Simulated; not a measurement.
**Collinear magnetic orders of VF3**

Aim: find out whether VF3 carries moments, and which collinear order costs least.

Method: PBEsol with U = 3.2 eV on V d; plane-wave spin-polarised DFT, collinear, default PAW files, self-consistent single point.

This is a report of a sequence of runs, with most program output left out.

## 1. The structure

The structure is trigonal, space group R-3c (No. 167). The conventional cell has a = 5.168 Å, b = 5.168 Å, c = 13.438 Å, α = 90.00°, β = 90.00°, γ = 120.00°. Nearest to V lie 6 F at 1.94 Å. F has 2 V at 1.94 Å nearest. Farther neighbours and most contacts between anions are not listed.

Structure file:

```cif
data_structure
_symmetry_space_group_name_H-M 'P 1'
_symmetry_Int_Tables_number 1
_cell_length_a 5.3821
_cell_length_b 5.3821
_cell_length_c 5.3821
_cell_angle_alpha 57.385
_cell_angle_beta 57.385
_cell_angle_gamma 57.385
_cell_volume 103.61
loop_
_atom_site_label
_atom_site_type_symbol
_atom_site_fract_x
_atom_site_fract_y
_atom_site_fract_z
_atom_site_occupancy
V1 V 0.00000 0.00000 0.00000 1
V2 V 0.50000 0.50000 0.50000 1
F3 F 0.65010 0.84990 0.25000 1
F4 F 0.25000 0.65010 0.84990 1
F5 F 0.84990 0.25000 0.65010 1
F6 F 0.34990 0.15010 0.75000 1
F7 F 0.75000 0.34990 0.15010 1
F8 F 0.15010 0.75000 0.34990 1
```

## 2. Run 1 (ferro ++)

The first start has every moment pointing the same way.

input.yaml reads:

```yaml
crystal:
  lattice:
    - [2.584, 1.4918730956, 4.4793333333]
    - [-2.584, 1.4918730956, 4.4793333333]
    - [0.0, -2.9837461912, 4.4793333333]
  atoms:
    - { symbol: V, position: [0.0, 0.0, 0.0], spin: 2.0 }
    - { symbol: V, position: [0.5, 0.5, 0.5], spin: 2.0 }
    - { symbol: F, position: [0.6501, 0.8499, 0.25] }
    - { symbol: F, position: [0.25, 0.6501, 0.8499] }
    - { symbol: F, position: [0.8499, 0.25, 0.6501] }
    - { symbol: F, position: [0.3499, 0.1501, 0.75] }
    - { symbol: F, position: [0.75, 0.3499, 0.1501] }
    - { symbol: F, position: [0.1501, 0.75, 0.3499] }
magnetization:
  spin_polarized: true
kpoints:
  mp_grid: { grid: [6, 6, 6] }
hamiltonian:
  xc: pbesol
  hubbard:
    sites: [{ species: V, l: d, u_eff: 3.2 }]
    projectors: ortho-atomic
scf:
  occupations: { method: fermi_dirac, width: 0.02 }
checkpoint:
  write: ground.run
  compress: false
  write_wavefunctions: false
  write_every: 100000
```

On the command line:

```sh
dft run input.yaml --threads 4 --pin off --max-ram 8192MiB --backend cpu --events-out ev --progress --plain --runs-dir out
```

It took 58 s on 4 threads of Arm Neoverse V1, shared host; peak memory 1.7 GiB; 3.8 min of CPU time.

Site moment by atom:

```csv
atom,site moment (μB)
V1,1.53
V2,1.53
F3,0.01
F4,0.01
F5,0.01
F6,0.01
F7,0.01
F8,0.01
```

The run ends ferromagnetic, with moments up to 1.53 μB.

## 3. Order 2, typed as antiferro +−

Opposed moments come next; the k mesh has the same density, so that energies compare.

To compare like with like, the orbital state of the lowest run so far is carried over.

input.yaml reads:

```yaml
crystal:
  lattice:
    - [2.584, 1.4918730956, 4.4793333333]
    - [-2.584, 1.4918730956, 4.4793333333]
    - [0.0, -2.9837461912, 4.4793333333]
  atoms:
    - { symbol: V, position: [0.0, 0.0, 0.0], spin: 2.0 }
    - { symbol: V, position: [0.5, 0.5, 0.5], spin: -2.0 }
    - { symbol: F, position: [0.6501, 0.8499, 0.25] }
    - { symbol: F, position: [0.25, 0.6501, 0.8499] }
    - { symbol: F, position: [0.8499, 0.25, 0.6501] }
    - { symbol: F, position: [0.3499, 0.1501, 0.75] }
    - { symbol: F, position: [0.75, 0.3499, 0.1501] }
    - { symbol: F, position: [0.1501, 0.75, 0.3499] }
magnetization:
  spin_polarized: true
kpoints:
  mp_grid: { grid: [6, 6, 6] }
hamiltonian:
  xc: pbesol
  hubbard:
    occupation_matrices:
      a0_more:
        matrix:
          - [0.121, 0.0, 0.0, 0.0, 0.0]
          - [0.0, 0.539, 0.0, -0.3009, -0.2429]
          - [0.0, 0.0, 0.539, -0.2429, 0.3009]
          - [0.0, -0.3009, -0.2429, 0.6543, 0.0]
          - [0.0, -0.2429, 0.3009, 0.0, 0.6543]
      a0_less:
        matrix:
          - [0.0854, 0.0, 0.0, 0.0, 0.0]
          - [0.0, 0.1396, 0.0, 0.0369, 0.0315]
          - [0.0, 0.0, 0.1396, 0.0315, -0.0369]
          - [0.0, 0.0369, 0.0315, 0.1004, 0.0]
          - [0.0, 0.0315, -0.0369, 0.0, 0.1004]
      a1_more:
        matrix:
          - [0.121, 0.0, 0.0, 0.0, 0.0]
          - [0.0, 0.539, 0.0, 0.3009, -0.2429]
          - [0.0, 0.0, 0.539, -0.2429, -0.3009]
          - [0.0, 0.3009, -0.2429, 0.6543, 0.0]
          - [0.0, -0.2429, -0.3009, 0.0, 0.6543]
      a1_less:
        matrix:
          - [0.0854, 0.0, 0.0, 0.0, 0.0]
          - [0.0, 0.1396, 0.0, -0.0369, 0.0315]
          - [0.0, 0.0, 0.1396, 0.0315, 0.0369]
          - [0.0, -0.0369, 0.0315, 0.1004, 0.0]
          - [0.0, 0.0315, 0.0369, 0.0, 0.1004]
    sites:
      - { site: 0, l: d, u_eff: 3.2, starting_ns: [{ spin: up, occupation_matrix: a0_more }, { spin: down, occupation_matrix: a0_less }] }
      - { site: 1, l: d, u_eff: 3.2, starting_ns: [{ spin: up, occupation_matrix: a1_less }, { spin: down, occupation_matrix: a1_more }] }
    projectors: ortho-atomic
scf:
  occupations: { method: fermi_dirac, width: 0.02 }
  lower_state_search: "off"
checkpoint:
  write: ground.run
  compress: false
  write_wavefunctions: false
  write_every: 100000
output:
  write_density: true
  write_potential: true
  elf: true
  volumetric_format: npy
```

The job ended after 8.5 s (4 threads; peak memory 0.64 GiB).

Site moment by atom:

```csv
atom,site moment (μB)
V1,1.51
V2,-1.51
F3,0.00
F4,0.00
F5,0.00
F6,0.00
F7,0.00
F8,0.00
```

The run ends antiferromagnetic, with moments up to 1.51 μB, 0.140 meV an atom below the first run in free energy.

Spin density in the ac plane of the conventional cell at fractional y = 0.000, with atoms of V and F within 0.2 Å of it.

Ten even steps from '0' (-1.6 e/Å³) to '9' (1.7 e/Å³), each cell a mean:
```
12444444444442
44444444444444
44444444444444
44444444444444
44444444444444
44444444444444
44444444444444
44444444444444
44444444444444
44444444444444
55544444444445
98554444444558
75544444444567
44444444444455
44444444444444
44444444444444
44444444444444
44444444444444
44444444444444
44444444444444
44444444444444
44444444444444
44444444444444
02444444444420
```
Columns run along a (5.2 Å), rows up along c (13.4 Å), edges of the conventional cell, whose origin can differ from the input's. Atoms in or near the plane, at fractional coordinates: V at (0.00, 0.50), V at (0.00, 0.00), F at (0.40, 0.75), F at (0.60, 0.25).

Valence density in the ac plane of the conventional cell at fractional y = 0.000, with atoms of V and F within 0.2 Å of it. It is the smooth field of the valence electrons, not physical close to the nuclei.

Ten steps, logarithmic in the rise over the least value, from '0' (0 e/Å³) to '9' (12 e/Å³), each cell a mean:
```
97410001244368
33210002588533
01110002577521
00000111122100
00013542100000
00037985200000
00026885200000
00012332100000
00000001244210
11110002588521
54210002577535
98411000123369
97444310001268
33478731001123
01367631000110
00122211110000
00000124542000
00000147985100
00000137874100
00000112321000
00134311000000
11478731001111
54467631001235
98433210001369
```
Columns run along a (5.2 Å), rows up along c (13.4 Å), edges of the conventional cell, whose origin can differ from the input's. Atoms in or near the plane, at fractional coordinates: V at (0.00, 0.50), V at (0.00, 0.00), F at (0.40, 0.75), F at (0.60, 0.25).

ELF in the ac plane of the conventional cell at fractional y = 0.000, with atoms of V and F within 0.2 Å of it. It is the smooth field of the valence electrons, not physical close to the nuclei.

Ten even steps from '0' (0.00) to '9' (0.81), each cell a mean:
```
88300002676347
21110005999831
00000004899940
00000111256410
00036874100000
00389889400000
00279898400000
00014653111000
00000001477620
00010005999940
43210005999723
88401001354258
86257740000268
12699982001112
02799961000000
00355411110000
00000036875100
00000279799510
00000279898400
00011014653000
01477620000000
02899972001100
32489971000124
87235520010279
```
Columns run along a (5.2 Å), rows up along c (13.4 Å), edges of the conventional cell, whose origin can differ from the input's. Atoms in or near the plane, at fractional coordinates: V at (0.00, 0.50), V at (0.00, 0.00), F at (0.40, 0.75), F at (0.60, 0.25).

## 4. Run 3 (antiferro q=(0,1/2,1/2) +−−+)

Wavevectors q are in fractions of the reciprocal vectors of the first cell as typed.

The shells start from the occupation matrices of the lowest run so far, in the hope that the orders share one orbital state.

The cell is doubled to 16 atoms to hold this order.

input.yaml reads:

```yaml
crystal:
  lattice:
    - [2.584, 1.4918730956, 4.4793333333]
    - [-5.168, 2.9837461912, 8.9586666666]
    - [-2.584, -1.4918730956, 8.9586666666]
  atoms:
    - { symbol: V, position: [0.0, 0.0, 0.0], spin: 2.0 }
    - { symbol: V, position: [0.0, 0.5, 0.0], spin: -2.0 }
    - { symbol: V, position: [0.5, 0.0, 0.5], spin: -2.0 }
    - { symbol: V, position: [0.5, 0.5, 0.5], spin: 2.0 }
    - { symbol: F, position: [0.6501, 0.29995, 0.25] }
    - { symbol: F, position: [0.6501, 0.79995, 0.25] }
    - { symbol: F, position: [0.25, 0.9001, 0.8499] }
    - { symbol: F, position: [0.25, 0.4001, 0.8499] }
    - { symbol: F, position: [0.8499, 0.79995, 0.6501] }
    - { symbol: F, position: [0.8499, 0.29995, 0.6501] }
    - { symbol: F, position: [0.3499, 0.70005, 0.75] }
    - { symbol: F, position: [0.3499, 0.20005, 0.75] }
    - { symbol: F, position: [0.75, 0.0999, 0.1501] }
    - { symbol: F, position: [0.75, 0.5999, 0.1501] }
    - { symbol: F, position: [0.1501, 0.20005, 0.3499] }
    - { symbol: F, position: [0.1501, 0.70005, 0.3499] }
magnetization:
  spin_polarized: true
kpoints:
  mp_grid: { grid: [6, 3, 6] }
hamiltonian:
  xc: pbesol
  hubbard:
    occupation_matrices:
      a0_more:
        matrix:
          - [0.1096, 0.0, 0.0, 0.0, 0.0]
          - [0.0, 0.5393, 0.0, -0.3144, -0.2324]
          - [0.0, 0.0, 0.5393, -0.2324, 0.3144]
          - [0.0, -0.3144, -0.2324, 0.6501, 0.0]
          - [0.0, -0.2324, 0.3144, 0.0, 0.6501]
      a0_less:
        matrix:
          - [0.0916, 0.0, 0.0, 0.0, 0.0]
          - [0.0, 0.1442, 0.0, 0.0339, 0.0341]
          - [0.0, 0.0, 0.1442, 0.0341, -0.0339]
          - [0.0, 0.0339, 0.0341, 0.1029, 0.0]
          - [0.0, 0.0341, -0.0339, 0.0, 0.1029]
      a1_more:
        matrix:
          - [0.1096, 0.0, 0.0, 0.0, 0.0]
          - [0.0, 0.5393, 0.0, 0.3144, -0.2324]
          - [0.0, 0.0, 0.5393, -0.2324, -0.3144]
          - [0.0, 0.3144, -0.2324, 0.6501, 0.0]
          - [0.0, -0.2324, -0.3144, 0.0, 0.6501]
      a1_less:
        matrix:
          - [0.0916, 0.0, 0.0, 0.0, 0.0]
          - [0.0, 0.1442, 0.0, -0.0339, 0.0341]
          - [0.0, 0.0, 0.1442, 0.0341, 0.0339]
          - [0.0, -0.0339, 0.0341, 0.1029, 0.0]
          - [0.0, 0.0341, 0.0339, 0.0, 0.1029]
    sites:
      - { site: 0, l: d, u_eff: 3.2, starting_ns: [{ spin: up, occupation_matrix: a0_more }, { spin: down, occupation_matrix: a0_less }] }
      - { site: 1, l: d, u_eff: 3.2, starting_ns: [{ spin: up, occupation_matrix: a0_less }, { spin: down, occupation_matrix: a0_more }] }
      - { site: 2, l: d, u_eff: 3.2, starting_ns: [{ spin: up, occupation_matrix: a1_less }, { spin: down, occupation_matrix: a1_more }] }
      - { site: 3, l: d, u_eff: 3.2, starting_ns: [{ spin: up, occupation_matrix: a1_more }, { spin: down, occupation_matrix: a1_less }] }
    projectors: ortho-atomic
scf:
  occupations: { method: fermi_dirac, width: 0.02 }
  lower_state_search: "off"
checkpoint:
  write: ground.run
  compress: false
  write_wavefunctions: false
  write_every: 100000
```

Elapsed: 45 s, on 4 threads; peak memory 1.5 GiB.

Site moment by atom:

```csv
atom,site moment (μB)
V1,1.53
V2,-1.53
V3,-1.53
V4,1.53
F5,-0.01
F6,0.01
F7,0.00
F8,0.00
F9,-0.01
F10,0.01
F11,-0.01
F12,0.01
F13,0.00
F14,0.00
F15,-0.01
F16,0.01
```

The run ends antiferromagnetic, with moments up to 1.53 μB, 0.205 meV an atom below the first run in free energy.

## 5. Order 4, typed as antiferro q=(0,1/2,1/2) +−+−

A self-consistent run from these starting moments shows which magnetic state they lead to.

To compare like with like, the orbital state of the lowest run so far is carried over.

The cell is doubled to 16 atoms to hold this order.

input.yaml reads:

```yaml
crystal:
  lattice:
    - [2.584, 1.4918730956, 4.4793333333]
    - [-5.168, 2.9837461912, 8.9586666666]
    - [-2.584, -1.4918730956, 8.9586666666]
  atoms:
    - { symbol: V, position: [0.0, 0.0, 0.0], spin: 2.0 }
    - { symbol: V, position: [0.0, 0.5, 0.0], spin: -2.0 }
    - { symbol: V, position: [0.5, 0.0, 0.5], spin: 2.0 }
    - { symbol: V, position: [0.5, 0.5, 0.5], spin: -2.0 }
    - { symbol: F, position: [0.6501, 0.29995, 0.25] }
    - { symbol: F, position: [0.6501, 0.79995, 0.25] }
    - { symbol: F, position: [0.25, 0.9001, 0.8499] }
    - { symbol: F, position: [0.25, 0.4001, 0.8499] }
    - { symbol: F, position: [0.8499, 0.79995, 0.6501] }
    - { symbol: F, position: [0.8499, 0.29995, 0.6501] }
    - { symbol: F, position: [0.3499, 0.70005, 0.75] }
    - { symbol: F, position: [0.3499, 0.20005, 0.75] }
    - { symbol: F, position: [0.75, 0.0999, 0.1501] }
    - { symbol: F, position: [0.75, 0.5999, 0.1501] }
    - { symbol: F, position: [0.1501, 0.20005, 0.3499] }
    - { symbol: F, position: [0.1501, 0.70005, 0.3499] }
magnetization:
  spin_polarized: true
kpoints:
  mp_grid: { grid: [6, 3, 6] }
hamiltonian:
  xc: pbesol
  hubbard:
    occupation_matrices:
      a0_more:
        matrix:
          - [0.1356, 0.0069, 0.0775, -0.0652, 0.0637]
          - [0.0069, 0.5262, 0.0118, -0.3057, -0.2375]
          - [0.0775, 0.0118, 0.5421, -0.2337, 0.2991]
          - [-0.0652, -0.3057, -0.2337, 0.6388, 0.0167]
          - [0.0637, -0.2375, 0.2991, 0.0167, 0.6592]
      a0_less:
        matrix:
          - [0.087, 0.0015, -0.0008, 0.0012, -0.0015]
          - [0.0015, 0.1405, 0.002, 0.0366, 0.0325]
          - [-0.0008, 0.002, 0.1416, 0.0323, -0.0349]
          - [0.0012, 0.0366, 0.0323, 0.1004, 0.0002]
          - [-0.0015, 0.0325, -0.0349, 0.0002, 0.1028]
      a1_more:
        matrix:
          - [0.1356, 0.0705, -0.0328, 0.0878, -0.0246]
          - [0.0705, 0.5484, -0.001, 0.2991, -0.2375]
          - [-0.0328, -0.001, 0.5199, -0.2337, -0.3057]
          - [0.0878, 0.2991, -0.2337, 0.6396, 0.0172]
          - [-0.0246, -0.2375, -0.3057, 0.0172, 0.6584]
      a1_less:
        matrix:
          - [0.087, 0.0001, 0.0017, -0.0019, 0.0003]
          - [0.0001, 0.1431, 0.0005, -0.0353, 0.033]
          - [0.0017, 0.0005, 0.139, 0.0317, 0.0362]
          - [-0.0019, -0.0353, 0.0317, 0.102, 0.0011]
          - [0.0003, 0.033, 0.0362, 0.0011, 0.1011]
    sites:
      - { site: 0, l: d, u_eff: 3.2, starting_ns: [{ spin: up, occupation_matrix: a0_more }, { spin: down, occupation_matrix: a0_less }] }
      - { site: 1, l: d, u_eff: 3.2, starting_ns: [{ spin: up, occupation_matrix: a0_less }, { spin: down, occupation_matrix: a0_more }] }
      - { site: 2, l: d, u_eff: 3.2, starting_ns: [{ spin: up, occupation_matrix: a1_more }, { spin: down, occupation_matrix: a1_less }] }
      - { site: 3, l: d, u_eff: 3.2, starting_ns: [{ spin: up, occupation_matrix: a1_less }, { spin: down, occupation_matrix: a1_more }] }
    projectors: ortho-atomic
scf:
  occupations: { method: fermi_dirac, width: 0.02 }
  lower_state_search: "off"
checkpoint:
  write: ground.run
  compress: false
  write_wavefunctions: false
  write_every: 100000
```

Run time: 71 s. Hardware: 4 threads; peak memory 1.9 GiB; 4.7 min of CPU time.

The run ends antiferromagnetic, with moments up to 1.52 μB, 0.157 meV an atom below the first run in free energy.

## 6. Order 5, typed as antiferro q=(1/2,1/2,1/2) +−+−

The density is converged from the given moments; the state reached depends on that start.

The shells start from the occupation matrices of the lowest run so far, in the hope that the orders share one orbital state.

The cell is doubled to 16 atoms to hold this order.

This run holds the same structure in another cell (a 5.382 → 10.764 Å, b 10.764 → 9.442 Å, α 28.7 → 31.8°, β 52.1 → 28.7°, γ 57.4 → 28.7°).

input.yaml, the sections that differ from step 5:

```yaml
crystal:
  lattice:
    - [5.168, 2.9837461912, 8.9586666666]
    - [0.0, 2.9837461912, 8.9586666666]
    - [2.584, -1.4918730956, 8.9586666666]
  atoms:
    - { symbol: V, position: [0.0, 0.0, 0.0], spin: 2.0 }
    - { symbol: V, position: [0.5, 0.0, 0.0], spin: -2.0 }
    - { symbol: V, position: [0.75, 0.5, 0.5], spin: 2.0 }
    - { symbol: V, position: [0.25, 0.5, 0.5], spin: -2.0 }
    - { symbol: F, position: [0.7751, 0.8499, 0.25] }
    - { symbol: F, position: [0.2751, 0.8499, 0.25] }
    - { symbol: F, position: [0.375, 0.6501, 0.8499] }
    - { symbol: F, position: [0.875, 0.6501, 0.8499] }
    - { symbol: F, position: [0.9749, 0.25, 0.6501] }
    - { symbol: F, position: [0.4749, 0.25, 0.6501] }
    - { symbol: F, position: [0.7249, 0.1501, 0.75] }
    - { symbol: F, position: [0.2249, 0.1501, 0.75] }
    - { symbol: F, position: [0.125, 0.3499, 0.1501] }
    - { symbol: F, position: [0.625, 0.3499, 0.1501] }
    - { symbol: F, position: [0.5251, 0.75, 0.3499] }
    - { symbol: F, position: [0.0251, 0.75, 0.3499] }
kpoints:
  mp_grid: { grid: [3, 6, 6] }
# magnetization, hamiltonian, scf, checkpoint: as in step 5
```

Run time: 83 s. Hardware: 4 threads; peak memory 1.7 GiB.

The run ends antiferromagnetic, with moments up to 1.52 μB, 0.0899 meV an atom above the first run in free energy.

## 7. Start 6: antiferro q=(0,0,1/2) +−+−

To compare like with like, the orbital state of the lowest run so far is carried over.

The cell is doubled to 16 atoms to hold this order.

This run holds the same structure in another cell (a 10.764 → 5.382 Å, b 9.442 → 5.382 Å, c 9.442 → 10.764 Å, α 31.8 → 57.4°, β 28.7 → 57.4°, γ 28.7 → 57.4°).

input.yaml, the sections that differ from step 6:

```yaml
crystal:
  lattice:
    - [2.584, 1.4918730956, 4.4793333333]
    - [-2.584, 1.4918730956, 4.4793333333]
    - [0.0, -5.9674923824, 8.9586666666]
  atoms:
    - { symbol: V, position: [0.0, 0.0, 0.0], spin: 2.0 }
    - { symbol: V, position: [0.0, 0.0, 0.5], spin: -2.0 }
    - { symbol: V, position: [0.5, 0.5, 0.25], spin: 2.0 }
    - { symbol: V, position: [0.5, 0.5, 0.75], spin: -2.0 }
    - { symbol: F, position: [0.6501, 0.8499, 0.125] }
    - { symbol: F, position: [0.6501, 0.8499, 0.625] }
    - { symbol: F, position: [0.25, 0.6501, 0.42495] }
    - { symbol: F, position: [0.25, 0.6501, 0.92495] }
    - { symbol: F, position: [0.8499, 0.25, 0.32505] }
    - { symbol: F, position: [0.8499, 0.25, 0.82505] }
    - { symbol: F, position: [0.3499, 0.1501, 0.375] }
    - { symbol: F, position: [0.3499, 0.1501, 0.875] }
    - { symbol: F, position: [0.75, 0.3499, 0.07505] }
    - { symbol: F, position: [0.75, 0.3499, 0.57505] }
    - { symbol: F, position: [0.1501, 0.75, 0.17495] }
    - { symbol: F, position: [0.1501, 0.75, 0.67495] }
kpoints:
  mp_grid: { grid: [6, 6, 3] }
# magnetization, hamiltonian, scf, checkpoint: as in step 6
```

Run time: 89 s. Hardware: 4 threads; peak memory 1.7 GiB.

The run ends antiferromagnetic, with moments up to 1.52 μB, 0.0524 meV an atom above the first run in free energy.

(Part 1 of 2 ends here.)

[Logs and program files are shortened in this print: banners, set-up blocks, solver, clock and traceback lines can be left out without a mark of their own.]

[Logs are printed without paths, hosts, clocks, repeated set-up lines and the standing remarks that a program may print on its own settings, such as how far it seeks lower states.]

[Hosts, paths, dates, database ids (printed as entryN), source tags and the programs' standing remarks are cut or masked in the printed files.]

[Where a cell is said to come from a database of computed structures, the database is the Materials Project.]
